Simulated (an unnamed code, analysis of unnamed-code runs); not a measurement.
# Li2O (Fm-3m): V_O (F centre), q = 0, part 2 of 2

How does the lattice of Li2O (Fm-3m) respond to V_O (F centre) at charge 0, and which states lie at the filling edge? The model is a cell of 96 host atoms with 1 O taken out.

unnamed code; plane-wave PAW DFT, r2SCAN; relaxation and single points of a defect supercell.

So far: Starting point; Geometry, r2SCAN.

**3. Single point on the relaxed structure**

Level of this step: plane-wave PAW DFT, r2SCAN; single point of a neutral defect supercell on the structure relaxed with r2SCAN (unnamed code).

This run also reports how far each state near the gap is spread.

q0.point/input.yaml reads:

```yaml
crystal:
  checkpoint: "../q0.relax_smeared.run"
  host: checkpoint
basis:
  ecutwfc: 500
  xc_grid: 2
hamiltonian:
  xc: r2scan
kpoints:
  mp_grid: { grid: [1, 1, 1] }
scf:
  occupations: { method: fermi_dirac, width: 0.01 }
  max_iter: 100
output:
  forces: true
  eigenvalues: true
  charged_corrections:
    epsilon: 2.93
    static_epsilon: 6.74
    defect_position: [0.5, 0.5, 0.5]
  eigenstates: { localisation: true }
  populations: true
  band_densities: [{ bands: [v1, v1] }, { bands: [c1, c1] }]
  write_density: true
  write_potential: true
  volumetric_format: npy
  elf: true
checkpoint:
  read: "../q0.relax_smeared.run"
  write: "../q0.point.run"
  compress: false
  write_wavefunctions: false
  write_every: 100000
```

Started as:

```bash
$ dft run input.yaml --threads 4 --pin off --max-ram 7536MiB --backend cpu --events-out ev --progress --plain --runs-dir out
```

Numbers of over 12 decimals in the logs are rounded to 6 here.

Output:

```text
[...]
crystal.checkpoint: the structure is that of <dir>, a `relax` run, at its step 5: its result, under r2scan at a charge of 0 e; 95 atoms read, 0 with a starting moment; crystal.structure_sha256 for this input is
[...]
Crystal: 95 atoms, lattice volume = 764.965 Å³
Basis set: ecut = 500 eV, 19549 PW (Γ), exchange–correlation on 144×144×144 points (8 copies of the dense FFT grid, shifted against one another)
Bands: 284, of which v1, the nominal top of the filled ones, is band 189 counted from 1 (188 counted from 0)
Symmetry: 1 space group operations
[...]
k-points: 1
[...]
SCF iter   1: F=—  HF=-30857.003162 eV  |F-HF|=—  |Δ(HF+E_count)|=         —  Δρ=1.86e-6  dr2=1.23e-8  dr2_τ=2.30e-9  ethr=1.03e-11  ⟨swp⟩=3.0  Hψ=658  notcnv=0
[...]
SCF iter   2: F=-30857.003162 eV  HF=-30857.003162 eV  |F-HF|=6.57e-9  |Δ(HF+E_count)|=   1.27e-8  Δρ=1.09e-6  dr2=4.56e-9  dr2_τ=5.65e-10  ethr=3.26e-12  ⟨swp⟩=5.0  Hψ=949  notcnv=0
SCF 1 converged in 2 iterations: F = -30857.003162 eV  dr2 = 4.56e-9
[...]
SCF converged after 2 iterations
Free energy (F): -30857.003162 eV
[...]
Internal energy: -30857.003162 eV  (E = F + TS)
E sigma→0 (E₀):  -30857.003162 eV
Fermi energy:    6.978066 eV
[...]
--- Forces (eV/Å), atoms counted from 1 ---
  atom   1  Li     0.00041190    -0.00000616    -0.00009228
  atom   2  Li     0.00046531    -0.00023647    -0.00023654
  [... 1 atom left out ...]
  atom   4  Li     0.00039547     0.00009678     0.00027806
  [... 15 atoms left out ...]
  atom  20  Li     0.00010598     0.00017595    -0.00019395
  [... 10 atoms left out ...]
  atom  31  Li     0.00080387    -0.00006236     0.00021267
  [... 7 atoms left out ...]
  atom  39  Li     0.00047788    -0.00037650    -0.00043522
  [... 14 atoms left out ...]
  atom  54  Li     0.00018573    -0.00040720     0.00041978
  [... 7 atoms left out ...]
  atom  62  Li    -0.00005119     0.00037795     0.00017400
  [... 9 atoms left out ...]
  atom  72  O      0.00049726    -0.00021575    -0.00001270
  atom  73  Li     0.00054488    -0.00061366    -0.00007819
  [... 9 atoms left out ...]
  atom  83  O      0.00055050    -0.00008660    -0.00026204
  [... 5 atoms left out ...]
  atom  89  Li    -0.00027315    -0.00001571    -0.00053625
  [... 6 atoms left out ...]
  max |Σ_I F_I| component: 3.65e-2 eV/Å
--- Band table (eV) ---
[...]
--- Löwdin populations: 95 sites ---
  site symbol       q [e]
     0     Li      2.2605
     1     Li      2.2605
  [... 1 atom left out ...]
     3     Li      2.3645
  [... 15 atoms left out ...]
    19     Li      2.3646
  [... 10 atoms left out ...]
    30     Li      2.3645
  [... 7 atoms left out ...]
    38     Li      2.3645
  [... 14 atoms left out ...]
    53     Li      2.3646
  [... 7 atoms left out ...]
    61     Li      2.3645
  [... 9 atoms left out ...]
    71      O      7.3292
    72     Li      2.3646
  [... 9 atoms left out ...]
    82      O      7.3292
  [... 5 atoms left out ...]
    88     Li      2.3645
  [... 6 atoms left out ...]
  spilling = 0.014404 (of n_electrons = 378.000000)
--- Band densities, each state counted as filled ---
  window                                       electrons  max residual (eV)  cut levels
  bands: [v1, v1]                               2.000000            9.9e-10           0
  bands: [c1, c1]                               2.000000             1.7e-5           1
```

The job ended after 6.3 s (4 threads of Intel Xeon Platinum 8375C at 2.90GHz (Ice Lake), shared host; peak memory 1.3 GiB; 22 s of CPU time).

From eigenstates.tsv, first k-point; energies on the run's zero. The participation number counts the atoms that a state is spread over, of 95; bands count from 0.

| spin | band | energy (eV) | occupation | participation | largest share on | share |
| --- | --- | --- | --- | --- | --- | --- |
| both | 183 | 2.169 | 2.00 | 25.9 | O60 | 0.06 |
| both | 184 | 2.169 | 2.00 | 30.2 | O22 | 0.06 |
| both | 185 | 2.581 | 2.00 | 38.2 | O36 | 0.03 |
| both | 186 | 2.581 | 2.00 | 38.3 | O11 | 0.03 |
| both | 187 | 2.581 | 2.00 | 38.3 | O10 | 0.03 |
| both | 188 | 5.527 | 2.00 | 12.0 | Li4 | 0.10 |
| both | 189 | 8.436 | 0.00 | 86.3 | Li5 | 0.01 |
| both | 190 | 8.436 | 0.00 | 86.3 | Li5 | 0.01 |
| both | 191 | 8.462 | 0.00 | 86.1 | Li4 | 0.01 |
| both | 192 | 9.037 | 0.00 | 74.0 | O9 | 0.02 |
| both | 193 | 9.211 | 0.00 | 34.5 | Li31 | 0.07 |

Under r2SCAN at the zone centre alone, the highest filled state is spread over 12 of 95 atoms, and the lowest empty one, 2.91 eV above it, is spread over 86 of 95 atoms.

Valence electrons by atom (Löwdin), nearest atoms first, with the excess over far atoms of the same element, which can also hold differences between inequivalent host sites (the log counts sites from 0):

| atom | distance from the centre (Å) | electrons | excess |
| --- | --- | --- | --- |
| Li54 | 2.06 | 2.365 | 0.104 |
| Li62 | 2.06 | 2.365 | 0.104 |
| Li73 | 2.06 | 2.365 | 0.104 |
| Li89 | 2.06 | 2.365 | 0.104 |
| Li4 | 2.07 | 2.365 | 0.104 |
| Li20 | 2.07 | 2.365 | 0.104 |
| Li31 | 2.07 | 2.365 | 0.104 |
| Li39 | 2.07 | 2.365 | 0.104 |

Smooth density of the highest filled band in the ac plane at fractional y = 0.500, through the centre, with atoms of O within 0.45 Å of it.

Ten steps, logarithmic in the rise over the least value, from '_' (0.00 Å⁻³) to '@' (0.12 Å⁻³), each cell a mean:
```
..______________________....________________________
________......__________________________....________
______....::....______________________..........____
____....::--::..______........________::----::....__
____..::--++++..______..::::::..____..--++==::....__
____....--++****--__..--====--::__..++****==::....__
______......**##==..--++++++++==::..**##==......____
____________----..--++**######**==::::--::__________
______________..--++##%%%%%%%%##**==::______________
__________..::--++##%%@@@@@@@@%%%%**==--....________
..______..::--++**%%@@@@@@@@@@@@%%##**==--....______
::..____..::==++##%%@@@@@@@@@@@@%%##**==--::..____..
..______..::--++##%%@@@@@@@@@@@@%%##**==--::..____..
________....--==**##%%@@@@@@@@@@%%##++--::..________
____________..::==**##%%@@@@%%%%##++--..____________
____________......==**####%%####++--....____________
__________..++**::::==++******++--..==**--__________
____....::--**##==__::========--....**##++--....____
____..::--++**--::__..::----::::____--==**==::....__
____..::--====..______....::....______::==--::....__
____....::::::..______________________..::::....____
______........________________________........______
__________..____________________________..__________
..______________________..::..____________________..
```
Columns run along a (9.1 Å), rows up along c (9.1 Å). Atoms in or near the plane, at fractional coordinates: O at (0.00, 0.00), O at (0.25, 0.25), O at (0.00, 0.50), O at (0.25, 0.75), O at (0.50, 0.00), O at (0.75, 0.25), O at (0.75, 0.75).

Smooth density of the lowest empty band in the ac plane at fractional y = 0.500, through the centre, with atoms of O within 0.45 Å of it.

Ten steps, logarithmic in the rise over the least value, from '_' (0.00 × 1e-2 Å⁻³) to '@' (1.09 × 1e-2 Å⁻³), each cell a mean:
```
::--++##%%@@@@@@@@%%**==::::--++##%%@@@@@@@@%%**==::
++==++**%%@@@@@@%%##**==++++==++**%%@@@@@@%%##**==++
####****####%%%%##******######****####%%%%##******##
%%%%##**++++++++++**##%%%%%%%%##**++++++++==++##%%%%
@@@@%%##==++##**--**%%@@@@@@@@%%##++==##**--**%%@@@@
@@@@@@##++##@@%%++**%%@@@@@@@@@@##++##@@%%++**%%@@@@
@@@@@@##==**%%##==**%%@@@@@@@@%%##++**%%##==**%%@@@@
@@@@%%##====++++--++##%%%%%%%%%%**==--++++--**##%%@@
%%####****######**++**########********####******##%%
**++++**##%%%%%%%%**++==++++====**##%%%%%%%%##**++**
----++##%%@@@@@@%%##++--......==**%%@@@@@@@@%%**==--
..--**##@@@@@@@@@@%%**--____..==##%%@@@@@@@@%%##++::
::--++##%%@@@@@@@@##**--____..==**%%@@@@@@@@%%**==::
++==++**%%@@@@@@%%##++--------==**##%%@@@@%%##**==++
####****####%%%%##**++********++++**##%%%%##******##
%%%%##**++++**++++++####%%%%%%##**++++****++**##%%%%
@@@@%%##====##**--**%%%%@@@@@@%%##====****--**%%@@@@
@@@@@@##++##@@%%++**%%@@@@@@@@@@##++##@@%%++**%%@@@@
@@@@%%##++**%%##==**%%@@@@@@@@%%##++**%%%%==**%%@@@@
@@@@%%##====++==--**##%%@@@@@@%%##==--++++--++##%%@@
%%####******####******##%%%%####******####******##%%
**++++**##%%%%%%%%##**++****++++**##%%%%%%%%##++++**
==--++##%%@@@@@@@@%%**==--==--++##%%@@@@@@@@%%**==--
..--**##@@@@@@@@@@%%##++::..--**##@@@@@@@@@@%%##++::
```
Columns run along a (9.1 Å), rows up along c (9.1 Å). Atoms in or near the plane, at fractional coordinates: O at (0.00, 0.00), O at (0.25, 0.25), O at (0.00, 0.50), O at (0.25, 0.75), O at (0.50, 0.00), O at (0.75, 0.25), O at (0.75, 0.75).

Valence density in the ac plane at fractional y = 0.500, through the centre, with atoms of O within 0.45 Å of it. It is the smooth field of the valence electrons, not physical close to the nuclei.

Values in e/Å³, 13 rows by 16 columns, each cell a mean:
```
3.1 0.7 0.1 0.0 0.0 0.1 0.3 2.3 3.1 0.7 0.1 0.0 0.0 0.1 0.3 2.3
0.3 0.1 0.1 0.2 0.3 0.1 0.1 0.2 0.3 0.1 0.1 0.2 0.3 0.1 0.1 0.2
0.0 0.1 0.4 2.6 3.4 0.7 0.1 0.0 0.0 0.1 0.4 2.4 3.5 0.8 0.1 0.0
0.0 0.1 0.5 3.2 4.2 0.9 0.1 0.0 0.0 0.1 0.4 3.1 4.4 1.0 0.1 0.0
0.1 0.1 0.1 0.4 0.4 0.2 0.1 0.1 0.1 0.1 0.1 0.4 0.4 0.2 0.1 0.1
2.1 0.5 0.1 0.1 0.1 0.1 0.1 0.1 0.1 0.1 0.1 0.1 0.1 0.1 0.3 1.5
5.3 1.1 0.1 0.0 0.0 0.1 0.1 0.1 0.1 0.1 0.1 0.0 0.0 0.1 0.5 3.8
1.0 0.3 0.1 0.1 0.1 0.1 0.1 0.1 0.1 0.1 0.1 0.1 0.1 0.1 0.2 0.8
0.1 0.1 0.2 0.8 1.0 0.3 0.1 0.1 0.1 0.1 0.2 0.8 1.0 0.3 0.1 0.1
0.0 0.1 0.5 4.0 5.2 1.0 0.1 0.0 0.0 0.1 0.5 3.7 5.4 1.2 0.1 0.0
0.1 0.1 0.3 1.5 2.0 0.5 0.1 0.1 0.1 0.1 0.3 1.4 2.0 0.5 0.1 0.1
0.6 0.2 0.1 0.1 0.1 0.1 0.1 0.4 0.6 0.2 0.1 0.1 0.1 0.1 0.1 0.4
4.6 0.9 0.1 0.0 0.0 0.1 0.4 3.3 4.6 0.9 0.1 0.0 0.0 0.1 0.4 3.3
```
Columns run along a (9.1 Å), rows up along c (9.1 Å). Atoms in or near the plane, at fractional coordinates: O at (0.00, 0.00), O at (0.25, 0.25), O at (0.00, 0.50), O at (0.25, 0.75), O at (0.50, 0.00), O at (0.75, 0.25), O at (0.75, 0.75).

From the caveats of place-levels on the r2SCAN run of this state at the zone centre alone, each cut to its opening words:

- charge 0: its only k-point is the zone centre, where a defect's energies can be off by tenths of an eV or more

**4. Summary of results**

```yaml
charge: 0
total_moment: none, the run has no spin polarisation
energy_gained_in_the_first_finished_relaxation_of_this_state_as_set_up: 1.03 eV, from the randomly displaced start
largest_displacement_from_the_ideal_sites: 0.08 Å
atoms_nearest_to_the_centre: Li 2.06, Li 2.06, Li 2.06, Li 2.06, Li 2.07, Li 2.07, Li 2.07, Li 2.07 Å
highest_filled_state_at_the_first_k_point: spread over 12 of 95 atoms
lowest_empty_state_at_the_first_k_point: 2.91 eV above it, spread over 86 of 95 atoms
```

At charge 0 the cell relaxes by 1.03 eV from its start (a figure that depends in part on that start) in its first finished relaxation; after the last one (r2SCAN) atoms stand up to 0.08 Å from the ideal sites; at the first k-point the highest filled state is spread over 12 of 95 atoms and the lowest empty one lies 2.91 eV above it. place-levels (r2SCAN) holds charge 0 at 0 μB, and puts (+1/0) at 2.86 eV above the valence top, with a gap of 5.77 eV. The energy fell by 1.027 eV from the randomly displaced start; against the sites as typed, Li31 ends farthest off, by 0.08 Å, once the mean shift is taken out. Limits: sampling at the zone centre alone can move energies of charged and open-shell states by tenths of an eV or more in cells of this size; r2SCAN makes the gap too small and tends to spread out bound carriers.

[Logs are printed without paths, hosts, clocks, repeated set-up lines and the standing remarks that a program may print on its own settings, such as how far it seeks lower states.]

[Hosts, paths, dates, database ids (printed as entryN), source tags and the programs' standing remarks are cut or masked in the printed files.]

[A defect's name tells the site on which it was built; relaxed atoms can leave that site.]

[For some hosts the program warned that the k-mesh of the response run may be too coarse for force constants and the static dielectric constant; such warnings are not shown here.]
